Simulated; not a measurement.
Records of electronic-structure calculations.

```
! title: Angle-resolved view of monolayer T-MgBr2, strain +3 %
! method: DFT, PBEsol, plane-wave PAW, scalar-relativistic; PAW set soft_1
! program: unnamed code
! settings of one run: cutoff 420 eV, 12×12×1 k-mesh, Fermi-Dirac occupations, smearing width 0.02 eV, photon energies (21.2, 100, 150, 1486.7, 8047.8) eV, gaussian fwhm 0.3 eV, lorentzian fwhm at zero 0.05 eV, lorentzian slope 0.03 eV per eV, sample temperature 77 K, light linear, analyser angle 10 deg from the beam (unpolarised) or the polarisation (linear), emission gaussian fwhm 0.3 eV, emission angle 30 deg from the normal, DOS method Gaussian, spectral half width 0.05 eV, supercell matrix ([1, 0, 0], [0, 1, 0], [0, 0, 1]), primitive lattice ([3.9243, 0.0, 0.0], [-1.96215, 3.398543, 0.0], [0.0, 0.0, 18.13]) Å, paw, PAW set soft 1
! cost: 2 runs, 21 s in all on 4 threads of Intel Xeon at 2.50GHz (Skylake/Cascade Lake), shared host (the runs of this entry)
! notes: The affinity uses the Kohn–Sham gap, which is too small, so the true affinity is lower and the true ionisation potential usually higher.
! ionisation potential: 7.52 eV
! electron affinity (Kohn–Sham): 2.79 eV
CELL_PARAMETERS angstrom
3.92430 0.00000 0.00000
-1.96215 3.39854 0.00000
0.00000 0.00000 18.13000
ATOMIC_POSITIONS crystal
Br 0.33333 0.66667 0.58043
Mg 0.00000 0.00000 0.50000
Br 0.66667 0.33333 0.41957
```

```
! title: Angle-resolved view of monolayer HfNCl, strain +1 %
! method: DFT, PBEsol, plane-wave PAW, scalar-relativistic; PAW set soft_1
! program: unnamed code
! settings of one run: cutoff 420 eV, 12×12×1 k-mesh, Fermi-Dirac occupations, smearing width 0.02 eV, photon energies (21.2, 150, 600, 1486.7, 5414.7) eV, gaussian fwhm 0.35 eV, lorentzian fwhm at zero 0.2 eV, lorentzian slope 0.05 eV per eV, sample temperature 300 K, light linear, analyser angle 10 deg from the beam (unpolarised) or the polarisation (linear), emission gaussian fwhm 0.3 eV, emission angle 75 deg from the normal, DOS method Gaussian, spectral half width 0.05 eV, supercell matrix ([1, 0, 0], [0, 1, 0], [0, 0, 1]), paw, PAW set soft 1
! cost: 2 runs, 49 s in all on 4 threads of Intel Xeon at 2.50GHz (Skylake/Cascade Lake), shared host (the runs of this entry)
! notes: Spin–orbit coupling is left out, which matters for the heavy atoms here. The affinity uses the Kohn–Sham gap, which is too small, so the true affinity is lower and the true ionisation potential usually higher.
! ionisation potential: 6.73 eV
! electron affinity (Kohn–Sham): 4.40 eV
! Hf 5d centre of the filled part above −10 eV, from the plotted curve, layer 3: -2.96 eV
CELL_PARAMETERS angstrom
3.60023 0.00000 0.00000
-1.80012 3.11789 0.00000
0.00000 0.00000 21.20521
ATOMIC_POSITIONS crystal
Cl 0.33333 0.66667 0.64337
Hf 0.66667 0.33333 0.56012
N 0.00000 0.00000 0.54014
N 0.66667 0.33333 0.45986
Hf 0.00000 0.00000 0.43988
Cl 0.33333 0.66667 0.35663
```

[Logs are printed without paths, hosts, clocks, repeated set-up lines and the standing remarks that a program may print on its own settings, such as how far it seeks lower states.]

[Hosts, paths, dates, database ids (printed as entryN), source tags and the programs' standing remarks are cut or masked in the printed files.]

[Maps of the electrostatic potential energy from the program leave out the sawtooth potential of an applied field or a dipole correction, so their vacuum need not be flat; work functions include it.]
